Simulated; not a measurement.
# Preparing Al2GaN3 (Cm) as a host crystal, part 3 of 3

Before any defect goes in: Al2GaN3 (Cm) at rest, and how it screens a charge.

Plane-wave PAW DFT, LDA; relaxation of the host's cell and atoms; PAW set soft_1 (the session's first sound run).

So far. Step 3 (Dielectric tensors of the host): The principal values of the electronic dielectric tensor are 4.82, 4.83 and 5.02. The principal values of the static dielectric tensor are 8.52, 8.53 and 9.75.

**7. Defect free supercell relaxed from displaced atoms**

This step: plane-wave PAW DFT, LDA; relaxation of the defect-free supercell from random displacements, a test of the host's stability; PAW set soft_1.

File pristine.rattled/input.yaml:

```yaml
crystal:
  lattice:
    - [0.0, -6.2182831411, 0.0]
    - [-5.6950151648, 1.5545707853, -0.0003690738]
    - [1.8809690066, 0.0, -7.1142690145]
  atoms:
    - { symbol: Al, position: [0.4721079809, 0.8884319235, 0.3892189206] }
    - { symbol: Al, position: [0.4444512744, 0.7778050979, 0.7767555794] }
    - { symbol: Al, position: [0.1115551252, 0.4462205005, 0.4445413965] }
    - { symbol: Al, position: [0.2770340881, 0.1081363524, 0.1129858919] }
    - { symbol: Ga, position: [0.1385230066, 0.5540920261, 0.0575750589] }
    - { symbol: Ga, position: [0.3048264896, 0.2193059586, 0.7218522879] }
    - { symbol: "N", position: [0.0738671369, 0.2954685476, 0.184895869] }
    - { symbol: "N", position: [0.2408739627, 0.9634958508, 0.8523172247] }
    - { symbol: "N", position: [0.4091654008, 0.6366616031, 0.5150548315] }
    - { symbol: "N", position: [0.3821542735, 0.528617094, 0.9018400522] }
    - { symbol: "N", position: [0.0476689877, 0.1906759508, 0.5650034167] }
    - { symbol: "N", position: [0.2154547736, 0.8618190946, 0.2427604607] }
    - { symbol: Al, position: [0.9721079809, 0.8884319235, 0.3892189206] }
    - { symbol: Al, position: [0.9444512744, 0.7778050979, 0.7767555794] }
    - { symbol: Al, position: [0.6115551252, 0.4462205005, 0.4445413965] }
    - { symbol: Al, position: [0.7770340881, 0.1081363524, 0.1129858919] }
    - { symbol: Ga, position: [0.6385230066, 0.5540920261, 0.0575750589] }
    - { symbol: Ga, position: [0.8048264896, 0.2193059586, 0.7218522879] }
    - { symbol: "N", position: [0.5738671369, 0.2954685476, 0.184895869] }
    - { symbol: "N", position: [0.7408739627, 0.9634958508, 0.8523172247] }
    - { symbol: "N", position: [0.9091654008, 0.6366616031, 0.5150548315] }
    - { symbol: "N", position: [0.8821542735, 0.528617094, 0.9018400522] }
    - { symbol: "N", position: [0.5476689877, 0.1906759508, 0.5650034167] }
    - { symbol: "N", position: [0.7154547736, 0.8618190946, 0.2427604607] }
basis:
  ecutwfc: 420
  xc_grid: 2
hamiltonian:
  xc: lda
  pseudopotentials: { kind: paw, paw: { folder: soft_1 }, xc_functional: pbe }
kpoints:
  mp_grid: { grid: [1, 1, 1], shift: [0.25, 0.25, 0.25] }
scf:
  occupations: { method: fermi_dirac, width: 0.01 }
  max_iter: 80
output:
  forces: true
relax:
  f_tol: 0.01
  max_steps: 120
  random_displacement: { amplitude: 0.08, seed: 115 }
checkpoint:
  write: "../pristine.rattled.run"
  compress: false
  write_wavefunctions: false
  write_every: 100000
```

Command:

```sh
$ dft run input.yaml --threads 8 --pin off --max-ram 15073MiB --backend cpu --events-out ev --progress --plain --runs-dir out
```

Numbers of over 12 decimals in the logs are rounded to 6 here.

The program printed:

```text
[...]
Crystal: 24 atoms, lattice volume = 251.943 Å³
Basis set: ecut = 420 eV, 4951 PW (Γ), exchange–correlation on 90×80×100 points (8 copies of the dense FFT grid, shifted against one another)
Bands: 92, of which v1, the nominal top of the filled ones, is band 68 counted from 1 (67 counted from 0)
Symmetry: 1 space group operations
k-points: 1
[...]
SCF iter   1: F=—  HF=-23460.540427 eV  |F-HF|=—  |Δ(HF+E_count)|=         —  Δρ=1.30e-1  dr2=4.45e1  ethr=3.10e-3  ⟨swp⟩=6.0  Hψ=368  notcnv=0  defer=1
[...]
SCF iter   9: F=-23445.696096 eV  HF=-23445.696096 eV  |F-HF|=1.22e-7  |Δ(HF+E_count)|=   1.02e-6  Δρ=5.49e-6  dr2=1.30e-7  ethr=1.84e-9  ⟨swp⟩=3.0  Hψ=232  notcnv=0
SCF 1 converged in 9 iterations: F = -23445.696096 eV  dr2 = 1.30e-7
[...]
relax step   1: F+E_penalty+E_count = -23445.69609602 eV  Δ(F+E_penalty+E_count) = +0.000e0 eV  max|allowed force component| = 3.708e0 eV/Å  Δτ_max = 0.0000 Å  (9 SCF iters, dr2 threshold 2.50e-6 eV, accepted)
[...]
relax step   2: F+E_penalty+E_count = -23446.67063965 eV  Δ(F+E_penalty+E_count) = -9.745e-1 eV  max|allowed force component| = 2.021e0 eV/Å  Δτ_max = 0.0661 Å  (6 SCF iters, dr2 threshold 1.00e-4 eV, accepted)
relax step   3: F+E_penalty+E_count = -23447.13039735 eV  Δ(F+E_penalty+E_count) = -4.598e-1 eV  max|allowed force component| = 1.609e-1 eV/Å  Δτ_max = 0.0589 Å  (5 SCF iters, dr2 threshold 1.00e-4 eV, accepted)
relax step   4: F+E_penalty+E_count = -23447.13342739 eV  Δ(F+E_penalty+E_count) = -3.030e-3 eV  max|allowed force component| = 5.988e-2 eV/Å  Δτ_max = 0.0101 Å  (5 SCF iters, dr2 threshold 1.62e-6 eV, accepted)
relax step   5: F+E_penalty+E_count = -23447.13406720 eV  Δ(F+E_penalty+E_count) = -6.398e-4 eV  max|allowed force component| = 8.309e-3 eV/Å  Δτ_max = 0.0036 Å  (5 SCF iters, dr2 threshold 2.24e-7 eV, accepted)
[...]
SCF iter   2: F=-23447.134067 eV  HF=-23447.134067 eV  |F-HF|=6.62e-9  |Δ(HF+E_count)|=   2.93e-8  Δρ=1.99e-6  dr2=1.15e-8  ethr=5.36e-11  ⟨swp⟩=3.0  Hψ=232  notcnv=0
SCF 6 converged in 2 iterations: F = -23447.134067 eV  dr2 = 1.15e-8
relax step   6: F+E_penalty+E_count = -23447.13406726 eV  Δ(F+E_penalty+E_count) = -5.855e-8 eV  max|allowed force component| = 8.297e-3 eV/Å  Δτ_max = 0.0000 Å  (2 SCF iters, accepted)
SCF converged after 2 iterations
Free energy (F): -23447.134067 eV
[...]
Internal energy: -23447.134067 eV  (E = F + TS)
E sigma→0 (E₀):  -23447.134067 eV
Fermi energy:    10.241518 eV
[...]
--- Forces (eV/Å), atoms counted from 1 ---
  atom   1  Al     0.00065225     0.00176127     0.00076024
  atom   2  Al    -0.00143881     0.00115460    -0.00406634
  atom   3  Al     0.00060181     0.00268013     0.00019448
  atom   4  Al     0.00181978    -0.00246151     0.00224265
  atom   5  Ga     0.00372357     0.00296471    -0.00394634
  atom   6  Ga    -0.00763993     0.00418157    -0.00239183
  atom   7  N     -0.00212353     0.00058698     0.00253484
  atom   8  N      0.00520718     0.00120162     0.00322098
  atom   9  N      0.00393601    -0.00101833     0.00829771
  atom  10  N     -0.00020238    -0.00171951     0.00039989
  atom  11  N      0.00063802    -0.00242828    -0.00349534
  atom  12  N     -0.00373074    -0.00066975    -0.00517336
  atom  13  Al     0.00010569    -0.00047013     0.00358834
  atom  14  Al    -0.00123869    -0.00310642    -0.00652082
  atom  15  Al     0.00424104     0.00025389     0.00001609
  atom  16  Al     0.00226625    -0.00125245    -0.00047093
  atom  17  Ga     0.00039673     0.00442594    -0.00823949
  atom  18  Ga    -0.00529225    -0.00056038    -0.00247197
  atom  19  N     -0.00126773     0.00069385     0.00215015
  atom  20  N      0.00247413     0.00117925     0.00356507
  atom  21  N      0.00317658    -0.00007439     0.00825831
  atom  22  N     -0.00223168    -0.00274395     0.00168994
  atom  23  N     -0.00007176    -0.00268975     0.00127911
  atom  24  N     -0.00398876    -0.00188819    -0.00140341
  max |Σ_I F_I| component: 1.80e-5 eV/Å
--- Relaxed structure (6 steps of the walk, 6 accepted, 0 SCFs on fresh bases) ---
  F+E_penalty+E_count = -23447.13406726 eV   max|allowed force component| = 8.297e-3 eV/Å
  atoms:
    - { symbol: Al, position: [0.475164, 0.888946, 0.386459] }
    - { symbol: Al, position: [0.448227, 0.779029, 0.774929] }
    - { symbol: Al, position: [0.114935, 0.447577, 0.442686] }
    - { symbol: Al, position: [0.280783, 0.109763, 0.111123] }
    - { symbol: Ga, position: [0.142622, 0.554877, 0.054874] }
    - { symbol: Ga, position: [0.307706, 0.219616, 0.719123] }
    - { symbol: N, position: [0.078325, 0.297594, 0.183087] }
    - { symbol: N, position: [0.245068, 0.965224, 0.850555] }
    - { symbol: N, position: [0.413032, 0.638464, 0.513312] }
    - { symbol: N, position: [0.386550, 0.529235, 0.899087] }
    - { symbol: N, position: [0.050371, 0.191446, 0.562244] }
    - { symbol: N, position: [0.218193, 0.862846, 0.239788] }
    - { symbol: Al, position: [0.975147, 0.888917, 0.386479] }
    - { symbol: Al, position: [0.948201, 0.779016, 0.774906] }
    - { symbol: Al, position: [0.614916, 0.447628, 0.442679] }
    - { symbol: Al, position: [0.780798, 0.109747, 0.111109] }
    - { symbol: Ga, position: [0.642614, 0.554822, 0.054838] }
    - { symbol: Ga, position: [0.807685, 0.219642, 0.719113] }
    - { symbol: N, position: [0.578326, 0.297584, 0.183082] }
    - { symbol: N, position: [0.745071, 0.965212, 0.850549] }
    - { symbol: N, position: [0.913040, 0.638424, 0.513307] }
    - { symbol: N, position: [0.886552, 0.529225, 0.899094] }
    - { symbol: N, position: [0.550369, 0.191478, 0.562262] }
    - { symbol: N, position: [0.718190, 0.862824, 0.239798] }
```

The job ended after 2.7 s (8 threads of Arm Neoverse V2, shared host; peak memory 0.4 GiB).

Relaxation path:

```csv
step,energy less that of the first step (eV),largest force component (eV/Å)
1,0.0000,3.7085
2,-0.9745,2.0205
3,-1.4343,0.1609
4,-1.4373,0.0599
5,-1.4380,0.0083
6,-1.4380,0.0083
```

The relaxed structure:

```xyz
24
Lattice="0.0000 -6.2183 0.0000 -5.6950 1.5546 -0.0004 1.8810 0.0000 -7.1143" Properties=species:S:1:pos:R:3 pbc="T T T"
Al   -4.3356   -1.5728   -2.7497
Al   -2.9790   -1.5761   -5.5133
Al   -1.7163   -0.0189   -3.1496
Al   -0.4161   -1.5754   -0.7906
Ga   -3.0568   -0.0243   -0.3906
Ga    0.1019   -1.5720   -5.1161
N    -1.3504   -0.0244   -1.3026
N    -3.8971   -0.0234   -6.0514
N    -2.6705   -1.5758   -3.6521
N    -1.3228   -1.5809   -6.3965
N    -0.0327   -0.0156   -4.0000
N    -4.4629   -0.0154   -1.7062
Al   -4.3354   -4.6819   -2.7498
Al   -2.9789   -4.6851   -5.5132
Al   -1.7166   -3.1279   -3.1495
Al   -0.4160   -4.6846   -0.7905
Ga   -3.0566   -3.1334   -0.3903
Ga    0.1018   -4.6810   -5.1160
N    -1.3504   -3.1336   -1.3026
N    -3.8970   -3.1326   -6.0514
N    -2.6703   -4.6851   -3.6520
N    -1.3228   -4.6901   -6.3966
N    -0.0329   -3.1247   -4.0002
N    -4.4627   -3.1246   -1.7063
```

The relaxation ends 60 meV an atom lower than the displaced start, with a largest force component of 0.0083 eV/Å.

**8. Outcome**

```
primitive cell vectors, lengths                                      : 5.903, 5.903, 7.359 Å
electronic dielectric constant                                       : principal values (4.82, 4.83, 5.02)
static dielectric constant                                           : principal values (8.52, 8.53, 9.75)
gap on the k-mesh of the response run (PBEsol)                       : 3.46 eV
supercell relaxed in its symmetry less the displaced and relaxed one : 0.000 eV
energy an atom at one point at (¼, ¼, ¼) less that on the dense mesh : -0.001 eV
```

**Reading.** Step 7: The energy fell by 1.438 eV from the randomly displaced start; against the sites as typed, N12 ends farthest off, by 0.01 Å, once the mean shift is taken out. The displaced cell ends within 0.01 eV of the symmetric one relaxed in its symmetry, so no lower structure shows in this supercell. The k-mesh can miss the band edges, so this gap is an upper bound at this level. All at zero temperature.

[Logs are printed without paths, hosts, clocks, repeated set-up lines and the standing remarks that a program may print on its own settings, such as how far it seeks lower states.]

[Hosts, paths, dates, database ids (printed as entryN), source tags and the programs' standing remarks are cut or masked in the printed files.]

[Runs of the host that timed out are not shown.]

[For some hosts the program warned that the k-mesh of the response run may be too coarse for force constants and the static dielectric constant; such warnings are not always shown.]

[The program warned that the k-mesh of a response run behind this text may be too coarse: force constants, and the static dielectric constant and all else formed from them, are not shown converged.]
